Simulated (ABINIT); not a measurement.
## Quasiparticle gap of WS2 (Tungstenite) in ABINIT

Aim: the G0W0 gap of WS2 (Tungstenite) on LDA, step by step.

Main program and level: ABINIT 10.8.3; LDA and many-body steps on it, plane waves.

This is a report of a sequence of runs, with most program output left out.

### 1. The starting structure

Symmetry: P6_3/mmc, No. 194, hexagonal system. The conventional cell has a = 3.153 Å, b = 3.153 Å, c = 12.323 Å, α = 90.00°, β = 90.00°, γ = 120.00°. W has 6 S at 2.40 Å nearest. Nearest to S lie 3 W at 2.40 Å. Farther neighbours and most contacts between anions are not listed.

The cell and positions come from the Crystallography Open Database and are kept as given unless a step says otherwise. Spin-orbit coupling is left out unless a step names it.

### 2. Ground state

This step: ABINIT 10.8.3; DFT, LDA, plane waves, norm-conserving pseudopotentials.

The ground-state density comes first.

run.abi

```
acell 3*1.0 Angstrom
rprim 
  3.153199999992 0.000000000002 0.000000000000
  -1.576599999998 2.730751303206 0.000000000000
  0.000000000000 0.000000000000 12.323000000000
ntypat 2
znucl 74 16
natom 6
typat 1 1 2 2 2 2
xred 
  0.333333333333 0.666666666667 0.250000000000
  0.666666666667 0.333333333333 0.750000000000
  0.333333333333 0.666666666667 0.622500000000
  0.666666666667 0.333333333333 0.122500000000
  0.333333333333 0.666666666667 0.877500000000
  0.666666666667 0.333333333333 0.377500000000
pp_dirpath "pseudos"
pseudos "W.upf, S.upf"
ecut 29
ngkpt 6 6 2
nshiftk 1
shiftk 0 0 0
kptopt 1
chksymbreak 0
nband 33
occopt 1
tolvrs 1e-10
nstep 60
prtwf 0
indata_prefix "in"
outdata_prefix "out"
tmpdata_prefix "tmp"
```

Launch:

```sh
> OMP_NUM_THREADS=1 mpirun -n 4 abinit run.abi > log
```

Wall time 29 s (4 MPI ranks of Arm Neoverse V2, shared host); peak memory 0.36 GiB; 2 min of CPU time.

Numbers from this step:

- total energy: -5341.1882 eV
- gap: 0.9078 eV
- k of the valence top: 0, 0, 0
- k of the conduction bottom: 0.1667, 0.1667, 0
- least direct gap: 1.813 eV
- pressure: -4.425 GPa

The gap is indirect, with the least direct gap 0.91 eV higher.

The cutoff was set for levels, not for stress, so the pressure can be off by some GPa.

### 3. Bands along the symmetry lines

The cheap functional maps the bands first; the places of the edges decide which points the dearer methods must see.

run.abi

```
acell 3*1.0 Angstrom
rprim 
  3.153199999992 0.000000000002 0.000000000000
  -1.576599999998 2.730751303206 0.000000000000
  0.000000000000 0.000000000000 12.323000000000
ntypat 2
znucl 74 16
natom 6
typat 1 1 2 2 2 2
xred 
  0.333333333333 0.666666666667 0.250000000000
  0.666666666667 0.333333333333 0.750000000000
  0.333333333333 0.666666666667 0.622500000000
  0.666666666667 0.333333333333 0.122500000000
  0.333333333333 0.666666666667 0.877500000000
  0.666666666667 0.333333333333 0.377500000000
pp_dirpath "pseudos"
pseudos "W.upf, S.upf"
ecut 29
iscf -2
irdden 1
kptopt 0
nkpt 75
kpt 
  0.00000000 0.00000000 0.00000000
  0.06250000 0.00000000 0.00000000
  0.12500000 0.00000000 0.00000000
  0.18750000 0.00000000 0.00000000
  0.25000000 0.00000000 0.00000000
  0.31250000 0.00000000 0.00000000
  0.37500000 0.00000000 0.00000000
  0.43750000 0.00000000 0.00000000
  0.50000000 0.00000000 0.00000000
  0.47916667 0.04166667 0.00000000
  0.45833333 0.08333333 0.00000000
  0.43750000 0.12500000 0.00000000
  0.41666666 0.16666666 0.00000000
  0.39583333 0.20833333 0.00000000
  0.37500000 0.25000000 0.00000000
  0.35416666 0.29166666 0.00000000
  0.33333333 0.33333333 0.00000000
  0.29166666 0.29166666 0.00000000
  0.25000000 0.25000000 0.00000000
  0.20833333 0.20833333 0.00000000
  0.16666666 0.16666666 0.00000000
  0.12500000 0.12500000 0.00000000
  0.08333333 0.08333333 0.00000000
  0.04166667 0.04166667 0.00000000
  0.00000000 0.00000000 0.00000000
  0.00000000 0.00000000 0.06250000
  0.00000000 0.00000000 0.12500000
  0.00000000 0.00000000 0.18750000
  0.00000000 0.00000000 0.25000000
  0.00000000 0.00000000 0.31250000
  0.00000000 0.00000000 0.37500000
  0.00000000 0.00000000 0.43750000
  0.00000000 0.00000000 0.50000000
  0.06250000 0.00000000 0.50000000
  0.12500000 0.00000000 0.50000000
  0.18750000 0.00000000 0.50000000
  0.25000000 0.00000000 0.50000000
  0.31250000 0.00000000 0.50000000
  0.37500000 0.00000000 0.50000000
  0.43750000 0.00000000 0.50000000
  0.50000000 0.00000000 0.50000000
  0.47916667 0.04166667 0.50000000
  0.45833333 0.08333333 0.50000000
  0.43750000 0.12500000 0.50000000
  0.41666666 0.16666666 0.50000000
  0.39583333 0.20833333 0.50000000
  0.37500000 0.25000000 0.50000000
  0.35416666 0.29166666 0.50000000
  0.33333333 0.33333333 0.50000000
  0.29166666 0.29166666 0.50000000
  0.25000000 0.25000000 0.50000000
  0.20833333 0.20833333 0.50000000
  0.16666666 0.16666666 0.50000000
  0.12500000 0.12500000 0.50000000
  0.08333333 0.08333333 0.50000000
  0.04166667 0.04166667 0.50000000
  0.00000000 0.00000000 0.50000000
  0.50000000 0.00000000 0.50000000
  0.50000000 0.00000000 0.43750000
  0.50000000 0.00000000 0.37500000
  0.50000000 0.00000000 0.31250000
  0.50000000 0.00000000 0.25000000
  0.50000000 0.00000000 0.18750000
  0.50000000 0.00000000 0.12500000
  0.50000000 0.00000000 0.06250000
  0.50000000 -0.00000000 0.00000000
  0.33333333 0.33333333 0.50000000
  0.33333333 0.33333333 0.43750000
  0.33333333 0.33333333 0.37500000
  0.33333333 0.33333333 0.31250000
  0.33333333 0.33333333 0.25000000
  0.33333333 0.33333333 0.18750000
  0.33333333 0.33333333 0.12500000
  0.33333333 0.33333333 0.06250000
  0.33333333 0.33333333 0.00000000
istwfk *1
nband 38
nbdbuf 7
tolwfr 1e-07
nstep 50
prtwf 0
prtvol 0
indata_prefix "in"
outdata_prefix "out"
tmpdata_prefix "tmp"
```

Wall time 61 s (4 MPI ranks); peak memory 0.51 GiB; 4.1 min of CPU time.

Numbers from this step:

```
gap                        : 0.9078 eV
k of the valence top       : 0, 0, 0
k of the conduction bottom : 0.1667, 0.1667, 0
least direct gap           : 1.813 eV
```

The gap is 0.908 eV, as in the run before at this level.

The electronic bands at the labelled points (eV, zero at the top of the highest filled band):

| point | band 23 | band 24 | band 25 | band 26 | band 27 | band 28 | band 29 | band 30 |
| --- | --- | --- | --- | --- | --- | --- | --- | --- |
| Γ | -2.18 | -1.46 | -1.28 | 0.00 | 2.29 | 2.29 | 2.31 | 2.31 |
| halfway | -2.55 | -1.83 | -1.65 | -1.50 | 1.28 | 1.83 | 2.06 | 2.27 |
| M | -1.93 | -1.72 | -1.70 | -1.52 | 2.28 | 2.32 | 2.53 | 2.87 |
| halfway | -2.98 | -2.58 | -1.23 | -0.96 | 1.91 | 2.02 | 2.60 | 2.84 |
| K | -2.89 | -2.89 | -0.77 | -0.55 | 1.26 | 1.26 | 1.94 | 3.23 |
| halfway | -2.07 | -1.80 | -1.54 | -1.52 | 0.91 | 1.80 | 2.03 | 2.11 |
| Γ | -2.18 | -1.46 | -1.28 | 0.00 | 2.29 | 2.29 | 2.31 | 2.31 |
| halfway | -2.19 | -2.13 | -0.74 | -0.08 | 2.29 | 2.29 | 2.29 | 2.29 |
| A | -2.21 | -2.21 | -0.32 | -0.32 | 2.29 | 2.29 | 2.29 | 2.29 |
| halfway | -2.33 | -2.33 | -1.52 | -1.52 | 1.72 | 1.72 | 1.94 | 1.94 |
| L | -1.82 | -1.82 | -1.59 | -1.59 | 2.30 | 2.30 | 2.73 | 2.73 |
| halfway | -2.85 | -2.85 | -1.08 | -1.08 | 1.97 | 1.97 | 2.79 | 2.79 |
| H | -3.08 | -3.08 | -0.67 | -0.67 | 1.26 | 1.26 | 2.49 | 2.49 |
| halfway | -2.00 | -2.00 | -1.52 | -1.52 | 1.32 | 1.32 | 2.17 | 2.17 |
| A | -2.21 | -2.21 | -0.32 | -0.32 | 2.29 | 2.29 | 2.29 | 2.29 |
| jump to L | -1.82 | -1.82 | -1.59 | -1.59 | 2.30 | 2.30 | 2.73 | 2.73 |
| halfway | -1.90 | -1.75 | -1.66 | -1.54 | 2.28 | 2.32 | 2.60 | 2.83 |
| M | -1.93 | -1.72 | -1.70 | -1.52 | 2.28 | 2.32 | 2.53 | 2.87 |
| jump to H | -3.08 | -3.08 | -0.67 | -0.67 | 1.26 | 1.26 | 2.49 | 2.49 |
| halfway | -2.97 | -2.97 | -0.74 | -0.59 | 1.26 | 1.26 | 2.09 | 2.98 |
| K | -2.89 | -2.89 | -0.77 | -0.55 | 1.26 | 1.26 | 1.94 | 3.23 |

### 4. Empty states on the mesh, 3×3×1 mesh, 429 bands

The sums over transitions need many empty states on a uniform mesh; this step solves for them.

run.abi

```
acell 3*1.0 Angstrom
rprim 
  3.153199999992 0.000000000002 0.000000000000
  -1.576599999998 2.730751303206 0.000000000000
  0.000000000000 0.000000000000 12.323000000000
ntypat 2
znucl 74 16
natom 6
typat 1 1 2 2 2 2
xred 
  0.333333333333 0.666666666667 0.250000000000
  0.666666666667 0.333333333333 0.750000000000
  0.333333333333 0.666666666667 0.622500000000
  0.666666666667 0.333333333333 0.122500000000
  0.333333333333 0.666666666667 0.877500000000
  0.666666666667 0.333333333333 0.377500000000
pp_dirpath "pseudos"
pseudos "W.upf, S.upf"
ecut 29
ngkpt 3 3 1
nshiftk 1
shiftk 0 0 0
kptopt 1
chksymbreak 0
iscf -2
irdden 1
istwfk *1
nband 429
nbdbuf 38
tolwfr 1e-09
nstep 60
prtvol 0
indata_prefix "in"
outdata_prefix "out"
tmpdata_prefix "tmp"
```

Launch:

```sh
> OMP_NUM_THREADS=1 mpirun -n 3 abinit run.abi > log
```

It took 2.5 min on 3 MPI ranks; peak memory 0.36 GiB; 7.4 min of CPU time.

Numbers from this step:

```
gap                                                           : 1.264 eV
k of the valence top                                          : 0, 0, 0
k of the conduction bottom                                    : 0.3333, 0.3333, 0
least direct gap                                              : 1.813 eV
k points computed                                             : 3
lowest point of the top converged band, above the valence top : 116.9543 eV
```

On this mesh the gap is 1.264 eV. The earlier step found 0.908 eV, so this mesh misses an edge.

### 5. Screening, 3×3×1 mesh, 391 bands, screening to 179.6 eV

The RPA dielectric matrix is built and inverted for each q.

This step: RPA screening on LDA, plane waves, norm-conserving pseudopotentials.

Edit run.abi of step 4 so:

```diff
@@ -24,10 +24,11 @@
 chksymbreak 0
-iscf -2
-irdden 1
 istwfk *1
-nband 429
-nbdbuf 38
-tolwfr 1e-09
-nstep 60
-prtvol 0
+occopt 1
+irdwfk 1
+optdriver 3
+nband 391
+ecuteps 6.6
+inclvkb 2
+awtr 1
+symchi 1
 indata_prefix "in"
```

Launch:

```sh
> OMP_NUM_THREADS=1 mpirun -n 4 abinit run.abi > log
```

Wall time 76 s (4 MPI ranks); peak memory 1.4 GiB; 5 min of CPU time.

Numbers from this step:

```yaml
eps_infinity_with_local_fields_on_this_mesh_along_the_program_s_q_direction: 17.69
the_same_without_local_fields: 19.83
plasma_frequency: 25.99 eV
plane_waves_in_the_screening_matrix: 573
```

Local fields lower ε∞ by 11 %. On a Γ-centred mesh this coarse the value itself is usually too large, while a short band sum pulls it down.

### 6. Self-energy, 3×3×1 mesh, 391 bands, screening to 179.6 eV

The self-energy is evaluated for the states that the input lists, and the levels follow from it, in one-shot runs by the linearised quasiparticle equation.

This step: G0W0 on LDA, plane waves, norm-conserving pseudopotentials.

Edit run.abi of step 5 so:

```diff
@@ -27,8 +27,19 @@
 irdwfk 1
-optdriver 3
+optdriver 4
 nband 391
+gwcalctyp 0
+ecutsigx 29
+symsigma 1
+nkptgw 3
+kptgw 
+  0.0000000000 0.0000000000 0.0000000000
+  0.3333333333 0.0000000000 0.0000000000
+  0.3333333333 0.3333333333 0.0000000000
+bdgw 
+  13 30
+  13 30
+  13 30
 ecuteps 6.6
-inclvkb 2
-awtr 1
-symchi 1
+irdscr 1
+ppmodel 1
 indata_prefix "in"
```

The job ended after 4.8 min (4 MPI ranks; peak memory 1.5 GiB).

Numbers from this step:

* G0W0 gap on the points computed: 1.983 eV
* starting gap on the mesh: 1.264 eV
* k of the valence top: 0, 0, 0
* k of the conduction bottom: 0.3333, 0.3333, 0
* Z at the valence top: 0.78
* Z at the conduction bottom: 0.781
* least direct G0W0 gap on the computed points: 2.502 eV

The gap on the mesh goes from 1.26 eV to 1.98 eV, a correction of +0.72 eV. The start differs from the 0.91 eV found before because the two sample other k points.

Limits: finite bands, cutoff and mesh; no spin-orbit coupling; coarse k mesh. v1 is the top filled band, c1 the lowest empty one. Levels before and after the correction, in eV, zero at the valence-band top of each column:

```csv
,conduction bottom,valence top
Kohn-Sham,1.26,0.00
G0W0,1.98,0.00
```

```csv
,level,energy (eV)
Kohn-Sham,Γ v3,-1.461
Kohn-Sham,Γ v2,-1.275
Kohn-Sham,Γ v1,0.000
Kohn-Sham,Γ c1-c2,2.295
Kohn-Sham,Γ c3,2.305
Kohn-Sham,(0.333 0.333 0) v3,-2.892
Kohn-Sham,(0.333 0.333 0) v2,-0.768
Kohn-Sham,(0.333 0.333 0) v1,-0.549
Kohn-Sham,(0.333 0.333 0) c1-c2,1.264
Kohn-Sham,(0.333 0.333 0) c3,1.936
G0W0,Γ v3,-2.015
G0W0,Γ v2,-1.244
G0W0,Γ v1,0.000
G0W0,Γ c1-c2,2.765
G0W0,Γ c3,2.762
G0W0,(0.333 0.333 0) v3,-3.356
G0W0,(0.333 0.333 0) v2,-0.742
G0W0,(0.333 0.333 0) v1,-0.519
G0W0,(0.333 0.333 0) c1-c2,1.983
G0W0,(0.333 0.333 0) c3,2.494
```

### 7. Where the time went

Times are wall times on the hardware named with each run, good to a factor of about two.

```csv
step,time,share,memory (GiB)
ground state,29 s,5 %,0.36
bands along the symmetry lines,61 s,10 %,0.51
empty states on the mesh,2.5 min,25 %,0.36
screening,76 s,13 %,1.4
self-energy,4.8 min,48 %,1.5
```

### 8. Outcome

| Property | Result |
| --- | --- |
| LDA gap | 0.91 eV, indirect |
| G0W0 gap on the mesh | 1.98 eV |
| G0W0 gap over the zone (rigid shift) | 1.63 eV |
| GW settings | 3×3×1 mesh, 391 bands, screening to 179.6 eV, Godby-Needs plasmon pole |
| known limits | not at the basis limit; no spin-orbit coupling; coarse k mesh |

G0W0 moves the gap on the mesh from 1.26 eV to 1.98 eV (+0.72 eV), with Z of 0.78 and 0.78 at the edges. The mesh misses the band edges by 0.36 eV in all; a rigid shift gives 1.63 eV for the zone. Local fields lower the RPA ε∞ on this mesh from 19.83 to 17.69; a Γ-centred mesh this coarse tends to raise both, most where the direct gap is narrow, while a short band sum lowers them. The dearest step here is «self-energy». Bands and cutoff are finite, so the gap is not at the basis limit. The miss can reach some tenths of an eV and take either sign; the mesh is an error of its own. A denser mesh or path gives a starting gap of 0.91 eV: the GW mesh misses a band edge, so its gaps are not the fundamental one. The 3×3×1 mesh is coarse for this cell, which bears on the long-range parts of exchange and screening. The many-body steps are scalar-relativistic: spin-orbit coupling is not in them.

[Paths, hosts, dates, memory and timing lines, banners, echoed tables and standing remarks are left out of the program output.]

[Logs are printed without paths, hosts, clocks, repeated set-up lines and the standing remarks that a program may print on its own settings, such as how far it seeks lower states.]

[Runs of the session that timed out or met a known fault of the program may be left out.]

[Hosts, paths, dates, database ids (printed as entryN), source tags and the programs' standing remarks are cut or masked in the printed files.]

[G0W0 gaps are taken among the corrected bands and points alone; a level outside them can change the order at an edge.]

[Where the unnamed code stands beside ABINIT at settings called matched, ABINIT's density can come from a denser mesh and the files from another edition; pairs whose starting gaps differed by over 0.03 eV were left out, so agreement reads better than it is.]
